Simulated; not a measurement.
## Band gap of TlBr (Pm-3m) from density functionals to GW

Wanted: a ladder of band gaps for TlBr (Pm-3m), from density functionals to G0W0.

Calculated with an electronic-structure code; density functionals, hybrids and G0W0, plane waves, PAW.

This is a report of a sequence of runs, with most program output left out.

In doubt: masses and optical values from hybrid runs of this build are listed as unsure (steps 9, 10), which bears on the screening that GW takes from such a start.

### 1. The starting structure

Symmetry: Pm-3m, No. 221, cubic system. The conventional cell has a = 3.980 Å, b = 3.980 Å, c = 3.980 Å, α = 90.00°, β = 90.00°, γ = 90.00°. Nearest to Tl lie 8 Br at 3.45 Å. Nearest to Br lie 8 Tl at 3.45 Å. Farther neighbours and most contacts between anions are not listed.

Coordinates:

```cif
data_structure
_symmetry_space_group_name_H-M 'Pm-3m'
_symmetry_Int_Tables_number 221
_cell_length_a 3.9800
_cell_length_b 3.9800
_cell_length_c 3.9800
_cell_angle_alpha 90.000
_cell_angle_beta 90.000
_cell_angle_gamma 90.000
_cell_volume 63.04
loop_
_atom_site_label
_atom_site_type_symbol
_atom_site_symmetry_multiplicity
_atom_site_Wyckoff_symbol
_atom_site_fract_x
_atom_site_fract_y
_atom_site_fract_z
_atom_site_occupancy
Tl1 Tl 1 a 0.00000 0.00000 0.00000 1
Br1 Br 1 b 0.50000 0.50000 0.50000 1
```

The cell and positions come from the Crystallography Open Database and are kept as given unless a step says otherwise. Spin-orbit coupling is left out unless a step names it.

The logs state that the PAW files were generated under PBE.

### 2. LDA on the 6×6×6 mesh

This step: DFT, LDA, plane waves, PAW; PAW set soft_1.

input.yaml

```yaml
crystal:
  lattice:
    - [3.98, 0.0, 0.0]
    - [0.0, 3.98, 0.0]
    - [0.0, 0.0, 3.98]
  atoms:
    - { symbol: Tl, position: [0.0, 0.0, 0.0] }
    - { symbol: Br, position: [0.5, 0.5, 0.5] }
kpoints:
  mp_grid: { grid: [6, 6, 6] }
  band_path:
    path: [[0.0, 0.0, 0.0], [0.0, 0.5, 0.0], [0.5, 0.5, 0.0], [0.5, 0.5, 0.5]]
    npoints: 1
hamiltonian:
  xc: lda
  pseudopotentials: { kind: paw, paw: { folder: soft_1 }, xc_functional: pbe }
scf:
  occupations: { method: fixed }
  n_extra_bands: 4
output:
  eigenvalues: true
```

Started as:

```bash
$ dft run input.yaml --threads 24 --pin off --max-ram 82944MiB --backend cuda --events-out ev --progress --plain --runs-dir out --devices 1 --max-vram 78GiB
```

The job ended after 1.4 s (1 × NVIDIA GB200 (shared by 2 runs) with 24 threads of Arm Neoverse V2, shared host; peak memory 0.97 GiB; 1.5 s of CPU time).

This step gave:

```yaml
gap: 1.674 eV
valence_top_at: X
conduction_bottom_at: X
least_direct_gap: 1.674 eV
```

Over mesh and listed points the gap is 1.674 eV, direct, at k = (0.000, 0.500, 0.000).

### 3. PBE on the 6×6×6 mesh

Levels along a band path and on the mesh show where this functional puts the band edges.

This step: DFT, PBE, plane waves, PAW; PAW set soft_1.

input.yaml, the sections that differ from step 2:

```yaml
kpoints:
  mp_grid: { grid: [6, 6, 6] }
  band_path:
    path:
      - [[0.0, 0.0, 0.0], [0.0, 0.5, 0.0], [0.5, 0.5, 0.0], [0.0, 0.0, 0.0], [0.5, 0.5, 0.5], [0.0, 0.5, 0.0]]
      - [[0.5, 0.5, 0.5], [0.5, 0.5, 0.0]]
    npoints: 10
hamiltonian:
  xc: pbe
  pseudopotentials: { kind: paw, paw: { folder: soft_1 } }
scf:
  occupations: { method: fermi_dirac, width: 0.02 }
  n_extra_bands: 4
# crystal, output: as in step 2
```

It took 2.2 s on 1 × NVIDIA GB200 (shared by 2 runs) with 24 threads; peak memory 1 GiB.

This step gave:

| Quantity | Value |
| --- | --- |
| filled bands | 10 |
| gap | 1.862 eV |
| valence top at | X |
| conduction bottom at | X |
| least direct gap | 1.862 eV |

Over mesh and path the gap is 1.862 eV, direct, at k = (0.000, 0.500, 0.000). PBE against LDA: 1.862 − 1.674 = +0.188 eV, with the same mesh, files and cutoff, and both edges at the same k points.

### 4. PBE+SOC on the 6×6×6 mesh

This run has two-component orbitals with spin-orbit coupling.

This step: DFT, PBE with spin-orbit coupling, plane waves, PAW; PAW set soft_1.

input.yaml, the sections that differ from step 3:

```yaml
kpoints:
  mp_grid: { grid: [6, 6, 6] }
  band_path:
    path: [[0.0, 0.0, 0.0], [0.0, 0.5, 0.0], [0.5, 0.5, 0.0], [0.5, 0.5, 0.5]]
    npoints: 1
hamiltonian:
  xc: pbe
  pseudopotentials: { kind: paw_fr, paw: { folder: soft_1 } }
scf:
  occupations: { method: fixed }
  n_extra_bands: 8
magnetization:
  noncollinear: true
  spin_orbit: true
# crystal, output: as in step 3
```

Wall time 2.9 s (1 × NVIDIA GB200 (shared by 2 runs) with 24 threads); peak memory 1 GiB.

Numbers from this step:

| Quantity | Value |
| --- | --- |
| gap | 1.250 eV |
| valence top at | X |
| conduction bottom at | R |
| least direct gap | 1.652 eV |

Over mesh and listed points the gap is 1.250 eV, from k = (0.000, 0.500, 0.000) to k = (0.500, 0.500, 0.500). The least direct gap found is 1.652 eV, at k = (0.000, 0.500, 0.000). PBE+SOC against PBE: 1.250 − 1.862 = −0.612 eV. Mesh, set of files and cutoff are the same, but the conduction bottom lies at another k point, so this need not be the shift of one pair of states. The spin-orbit run sees mesh and listed points alone, so its gap is an upper bound: the coupling can move an edge off these points, and the change over the zone, its sign included where it is small, is not known.

### 5. HSE06 on the 4×4×4 mesh

HSE06 mixes in a quarter of exact exchange at short range.

This step: DFT, HSE06, plane waves, PAW; PAW set soft_1.

input.yaml, the sections that differ from step 4:

```yaml
kpoints:
  mp_grid: { grid: [4, 4, 4] }
  band_path:
    path: [[0.0, 0.0, 0.0], [0.0, 0.5, 0.0], [0.5, 0.5, 0.0], [0.5, 0.5, 0.5]]
    npoints: 1
hamiltonian:
  xc: hse06
  pseudopotentials: { kind: paw, paw: { folder: soft_1 } }
scf:
  occupations: { method: fixed }
  n_extra_bands: 4
# crystal, output: as in step 4
# magnetization: removed
```

Run time: 4 s. Hardware: 1 × NVIDIA GB200 (shared by 2 runs) with 24 threads; peak memory 1.1 GiB; 8.4 s of CPU time.

Numbers from this step:

```yaml
gap: 2.548 eV
valence_top_at: X
conduction_bottom_at: X
least_direct_gap: 2.548 eV
exact_exchange_fraction: 0.25
```

Over mesh and listed points the gap is 2.548 eV, direct, at k = (0.000, 0.500, 0.000). HSE06 against PBE: 2.548 − 1.862 = +0.686 eV. The runs also differ in mesh (6×6×6 and 4×4×4), so how much of this comes from the functional alone is not known.

### 6. PBE0 on the 4×4×4 mesh

PBE0 mixes in a quarter of exact exchange at all distances.

This step: DFT, PBE0, plane waves, PAW; PAW set soft_1.

Changes to input.yaml since step 5:

```diff
@@ -14,3 +14,3 @@
 hamiltonian:
-  xc: hse06
+  xc: pbe0
   pseudopotentials: { kind: paw, paw: { folder: soft_1 } }
```

Wall time 3.5 s (1 × NVIDIA GB200 (shared by 2 runs) with 24 threads); peak memory 1.2 GiB; 7.7 s of CPU time.

Numbers from this step:

| Property | Result |
| --- | --- |
| gap | 3.183 eV |
| valence top at | X |
| conduction bottom at | X |
| least direct gap | 3.183 eV |
| exact-exchange fraction | 0.25 |

Over mesh and listed points the gap is 3.183 eV, direct, at k = (0.000, 0.500, 0.000). PBE0 against HSE06: 3.183 − 2.548 = +0.635 eV, with the same mesh, files and cutoff, and both edges at the same k points.

### 7. DDH-PBE0 on the 4×4×4 mesh

The input asks for a share of exact exchange of one over the crystal's ε∞, which the program works out first.

This step: DFT, dielectric-dependent PBE0 (fraction 1/eps_inf of PBE), plane waves, PAW; PAW set soft_1.

Changes to input.yaml since step 6:

```diff
@@ -8,2 +8,3 @@
     - { symbol: Br, position: [0.5, 0.5, 0.5] }
+  host: atoms
 kpoints:
@@ -14,3 +15,6 @@
 hamiltonian:
-  xc: pbe0
+  xc:
+    exchange: pbe
+    correlation: pbe
+    exx: { coeff: inverse_dielectric }
   pseudopotentials: { kind: paw, paw: { folder: soft_1 } }
```

The job ended after 5.9 s (1 × NVIDIA GB200 (shared by 2 runs) with 24 threads; peak memory 1.2 GiB; 15 s of CPU time).

This step gave:

```yaml
gap: 2.728 eV
valence_top_at: X
conduction_bottom_at: X
least_direct_gap: 2.728 eV
exact_exchange_fraction: 0.1660
```

Over mesh and listed points the gap is 2.728 eV, direct, at k = (0.000, 0.500, 0.000). DDH-PBE0 against PBE0: 2.728 − 3.183 = −0.455 eV, with the same mesh, files and cutoff, and both edges at the same k points.

### 8. G0W0@PBE, 4×4×4 mesh, 404 empty bands, screening to 200 eV, PAW set soft_1 files

G0W0 replaces the xc potential by a self-energy built once from the orbitals of the start. Levels are corrected in the window of bands that the input names, at points of the mesh.

This step: G0W0 on PBE, plane waves, PAW; PAW set soft_1.

input.yaml

```yaml
crystal:
  lattice:
    - [3.98, 0.0, 0.0]
    - [0.0, 3.98, 0.0]
    - [0.0, 0.0, 3.98]
  atoms:
    - { symbol: Tl, position: [0.0, 0.0, 0.0] }
    - { symbol: Br, position: [0.5, 0.5, 0.5] }
kpoints:
  mp_grid: { grid: [4, 4, 4] }
hamiltonian:
  xc: pbe
  pseudopotentials: { kind: paw, paw: { folder: soft_1 } }
scf:
  occupations: { method: fixed }
gw:
  n_empty_bands: 404
  ecut_chi: 200.0
  qp_bands: [v2, c2]
  qp_kpoints: band_edges
  screening: { model: contour_deformation }
```

Run time: 4.3 s. Hardware: 1 × NVIDIA GB200 (shared by 2 runs) with 24 threads; peak memory 1.5 GiB.

This step gave:

```yaml
bands_summed: 414
rpa_eps_infinity_on_this_mesh_eigenvalues: 6.578, 6.578, 6.578
plane_waves_in_the_screening_matrix: 437
g0w0_gap_over_the_corrected_points: 2.981 eV
k_of_the_valence_top: 0, 0, -0.5
k_of_the_conduction_bottom: 0, 0, -0.5
starting_gap_on_the_mesh: 1.855 eV
z_at_the_valence_top: 0.7598
z_at_the_conduction_bottom: 0.8020
least_direct_g0w0_gap_over_the_corrected_points: 2.981 eV
```

Over 4 of 10 irreducible mesh points the G0W0 gap is 2.981 eV, direct, at k = (0.000, 0.000, -0.500). The PBE gap of this run on the mesh is 1.855 eV. The two states that bound the G0W0 gap lie that far apart at the start, so the correction of the gap is 2.981 − 1.855 = +1.126 eV.

### 9. G0W0@HSE06, 4×4×4 mesh, 188 empty bands, screening to 120 eV, PAW set soft_1 files

This step: G0W0 on HSE06, plane waves, PAW; PAW set soft_1.

Changes to input.yaml since step 8:

```diff
@@ -11,3 +11,3 @@
 hamiltonian:
-  xc: pbe
+  xc: hse06
   pseudopotentials: { kind: paw, paw: { folder: soft_1 } }
@@ -16,4 +16,4 @@
 gw:
-  n_empty_bands: 404
-  ecut_chi: 200.0
+  n_empty_bands: 188
+  ecut_chi: 120
   qp_bands: [v2, c2]
```

Elapsed: 7.8 s, on 1 × NVIDIA GB200 (shared by 2 runs) with 24 threads; peak memory 1.3 GiB; 17 s of CPU time.

Numbers from this step:

* bands summed: 198
* RPA ε∞ on this mesh (eigenvalues): 4.983, 4.983, 4.983
* plane waves in the screening matrix: 179
* G0W0 gap over the corrected points: 3.218 eV
* k of the valence top: 0, 0, -0.5
* k of the conduction bottom: 0, 0, -0.5
* starting gap on the mesh: 2.548 eV
* Z at the valence top: 0.7943
* Z at the conduction bottom: 0.8274
* least direct G0W0 gap over the corrected points: 3.218 eV

Over 4 of 10 irreducible mesh points the G0W0 gap is 3.218 eV, direct, at k = (0.000, 0.000, -0.500). The HSE06 gap of this run on the mesh is 2.548 eV. The two states that bound the G0W0 gap lie that far apart at the start, so the correction of the gap is 3.218 − 2.548 = +0.670 eV. G0W0@HSE06 against G0W0@PBE with 198 bands (a further run, in the table below): 3.218 − 2.823 = +0.395 eV, with the same mesh, files and cutoffs, and both edges at the same k points.

### 10. G0W0@PBE0, 4×4×4 mesh, 188 empty bands, screening to 120 eV, PAW set soft_1 files

This step: G0W0 on PBE0, plane waves, PAW; PAW set soft_1.

Changes to input.yaml since step 9:

```diff
@@ -11,3 +11,3 @@
 hamiltonian:
-  xc: hse06
+  xc: pbe0
   pseudopotentials: { kind: paw, paw: { folder: soft_1 } }
```

It took 7 s on 1 × NVIDIA GB200 (shared by 2 runs) with 24 threads; peak memory 1.3 GiB; 20 s of CPU time.

This step gave:

- bands summed: 198
- RPA ε∞ on this mesh (eigenvalues): 4.503, 4.503, 4.503
- plane waves in the screening matrix: 179
- G0W0 gap over the corrected points: 3.418 eV
- k of the valence top: 0, 0, -0.5
- k of the conduction bottom: 0, 0, -0.5
- starting gap on the mesh: 3.183 eV
- Z at the valence top: 0.8096
- Z at the conduction bottom: 0.8402
- least direct G0W0 gap over the corrected points: 3.418 eV

Over 4 of 10 irreducible mesh points the G0W0 gap is 3.418 eV, direct, at k = (0.000, 0.000, -0.500). The PBE0 gap of this run on the mesh is 3.183 eV. The two states that bound the G0W0 gap lie that far apart at the start, so the correction of the gap is 3.418 − 3.183 = +0.235 eV. G0W0@PBE0 against G0W0@HSE06 with 198 bands: 3.418 − 3.218 = +0.200 eV, with the same mesh, files and cutoffs, and both edges at the same k points. The program's warnings for this run: coarse exchange mesh.

### 11. All levels together

Each gap is the least one over the points named; times are wall times on shared hosts, not benchmarks. A G0W0 time includes the run's own self-consistent start. Runs with listed points see these and the mesh alone, so an edge that moves elsewhere is missed. Rows marked * are further runs, not shown as steps, whose inputs differ from the G0W0 step on the same start in the columns given; solver thresholds can differ too. Symmetry makes (0.000, 0.500, 0.000) and (0.000, 0.000, -0.500) one point.

```tsv
level	mesh	files, cutoff	bands summed, screening	points	gap (eV)	valence top	conduction bottom	least direct gap (eV)	time
LDA	6×6×6	soft_1 PAW, 420 eV	-	mesh and listed points	1.674	(0.000, 0.500, 0.000)	(0.000, 0.500, 0.000)	1.674	1.4 s
PBE	6×6×6	soft_1 PAW, 420 eV	-	mesh and path	1.862	(0.000, 0.500, 0.000)	(0.000, 0.500, 0.000)	1.862	2.2 s
PBE+SOC	6×6×6	soft_1 PAW, 420 eV	-	mesh and listed points	1.250	(0.000, 0.500, 0.000)	(0.500, 0.500, 0.500)	1.652	2.9 s
HSE06	4×4×4	soft_1 PAW, 420 eV	-	mesh and listed points	2.548	(0.000, 0.500, 0.000)	(0.000, 0.500, 0.000)	2.548	4 s
PBE0	4×4×4	soft_1 PAW, 420 eV	-	mesh and listed points	3.183	(0.000, 0.500, 0.000)	(0.000, 0.500, 0.000)	3.183	3.5 s
DDH-PBE0	4×4×4	soft_1 PAW, 420 eV	-	mesh and listed points	2.728	(0.000, 0.500, 0.000)	(0.000, 0.500, 0.000)	2.728	5.9 s
G0W0@PBE*	4×4×4	soft_1 PAW, 420 eV	76, 60 eV	4 of 10 irreducible mesh points	2.636	(0.000, 0.000, -0.500)	(0.000, 0.000, -0.500)	2.636	2.8 s
G0W0@PBE*	4×4×4	soft_1 PAW, 420 eV	198, 120 eV	4 of 10 irreducible mesh points	2.823	(0.000, 0.000, -0.500)	(0.000, 0.000, -0.500)	2.823	3.7 s
G0W0@PBE	4×4×4	soft_1 PAW, 420 eV	414, 200 eV	4 of 10 irreducible mesh points	2.981	(0.000, 0.000, -0.500)	(0.000, 0.000, -0.500)	2.981	4.3 s
G0W0@HSE06	4×4×4	soft_1 PAW, 420 eV	198, 120 eV	4 of 10 irreducible mesh points	3.218	(0.000, 0.000, -0.500)	(0.000, 0.000, -0.500)	3.218	7.8 s
G0W0@PBE0	4×4×4	soft_1 PAW, 420 eV	198, 120 eV	4 of 10 irreducible mesh points	3.418	(0.000, 0.000, -0.500)	(0.000, 0.000, -0.500)	3.418	7 s
```

### 12. What came out

| Quantity | Value |
| --- | --- |
| LDA, over mesh and listed points | 1.674 eV |
| PBE, over mesh and path | 1.862 eV |
| PBE+SOC, over mesh and listed points | 1.250 eV |
| HSE06, over mesh and listed points | 2.548 eV |
| PBE0, over mesh and listed points | 3.183 eV |
| DDH-PBE0, over mesh and listed points | 2.728 eV |
| G0W0@PBE (414 bands, 4×4×4), over 4 of 10 irreducible mesh points | 2.981 eV |
| G0W0@HSE06, over 4 of 10 irreducible mesh points | 3.218 eV |
| G0W0@PBE0, over 4 of 10 irreducible mesh points | 3.418 eV |
| known limits | finite bands, screening cutoff and k mesh; no spin-orbit coupling in G0W0; d shells not analysed |

**Reading.** The rows run from 1.250 eV (PBE+SOC) to 3.418 eV (G0W0@PBE0). They differ in mesh, bands and screening cutoff of G0W0 and the points over which the gap was sought as well as in level, so only pairs that share these are like for like. PBE against LDA: 1.862 − 1.674 = +0.188 eV, with the same mesh, files and cutoff, and both edges at the same k points. PBE0 against HSE06: 3.183 − 2.548 = +0.635 eV, with the same mesh, files and cutoff, and both edges at the same k points. DDH-PBE0 against PBE0: 2.728 − 3.183 = −0.455 eV, with the same mesh, files and cutoff, and both edges at the same k points. G0W0@HSE06 against G0W0@PBE with 198 bands: 3.218 − 2.823 = +0.395 eV, with the same mesh, files and cutoffs, and both edges at the same k points. G0W0@PBE0 against G0W0@HSE06 with 198 bands: 3.418 − 3.218 = +0.200 eV, with the same mesh, files and cutoffs, and both edges at the same k points. The dielectric-dependent hybrid took 0.166 of exact exchange, against 0.25 in PBE0. G0W0@PBE (414 bands, 4×4×4) moves the gap of its own start on the mesh by 2.981 − 1.855 = +1.126 eV, between the same two levels. Both edges that PBE shows over mesh and path lie at k points where levels were corrected. Levels at other points were not corrected, so a lower G0W0 gap elsewhere in the zone is not ruled out. G0W0@HSE06 moves the gap of its own start on the mesh by 3.218 − 2.548 = +0.670 eV, between the same two levels. Both edges that HSE06 shows over mesh and listed points lie at k points where levels were corrected. Levels at other points were not corrected, so a lower G0W0 gap elsewhere in the zone is not ruled out. G0W0@PBE0 moves the gap of its own start on the mesh by 3.418 − 3.183 = +0.235 eV, between the same two levels. Both edges that PBE0 shows over mesh and listed points lie at k points where levels were corrected. Levels at other points were not corrected, so a lower G0W0 gap elsewhere in the zone is not ruled out. What spin-orbit coupling does to the G0W0 levels was not computed, so no sum with the G0W0 gap is formed. For G0W0@PBE: from 76 bands and 60 eV to 414 bands and 200 eV the gap moves by 2.981 − 2.636 = +0.345 eV (rung by rung 2.636, 2.823, 2.981 eV); bands and screening cutoff rise together, so their parts are not told apart. A line in one over the bands through the two highest rungs gives 2.981 + (2.981 − 2.823) × 198 / (414 − 198) = 3.126 eV, and through the pair below 2.823 + (2.823 − 2.636) × 76 / (198 − 76) = 2.939 eV. The two differ by 0.187 eV, not under the 0.030 eV asked, so the law does not hold well over these rungs and the limit is not known. The other G0W0 rows are shown at one basis each (198 bands), so their distance from the limit is not known here. For G0W0@PBE0: the program's warnings for this run: coarse exchange mesh. The G0W0 runs are scalar-relativistic. One-shot GW is known to converge slowly in bands for compounds with shallow d shells. The cell holds Tl; the filling of the d shell and its place against the gap were not analysed here. No pair of G0W0 runs that differ in the mesh alone is shown (4×4×4 is a supercell whose nearest images lie 16 Å apart), so the error from the mesh is not known here. G0W0@PBE runs of this series with other atomic data on the same mesh, not shown as steps, give 2.802 eV (hard PAW, 680 eV, 207 bands, screening to 120 eV; the table's row with the same empty bands and screening cutoff has 2.823 eV); where bands and cutoffs differ too, the part of the files is not isolated.

[Paths, hosts, dates, memory and timing lines, banners, echoed tables and standing remarks are left out of the program output.]

[Logs are printed without paths, hosts, clocks, repeated set-up lines and the standing remarks that a program may print on its own settings, such as how far it seeks lower states.]

[Runs of the session that timed out or met a known fault of the program may be left out.]

[Cells called generated may have been cut or substituted from an entry of the Crystallography Open Database or the Materials Project.]

[Hosts, paths, dates, database ids (printed as entryN), source tags and the programs' standing remarks are cut or masked in the printed files.]

[Where an RPA ε∞ is given, it is that of the G0W0 mesh and is not shown converged in it. Names of k-points follow the symmetry that the program found, which can be lower than the space group named. Band edges on a path are those of the sampled points; other points can move an edge, and change direct to indirect where valleys lie close.]

[Hybrid gaps are those of their k-mesh and are not shown converged in it.]
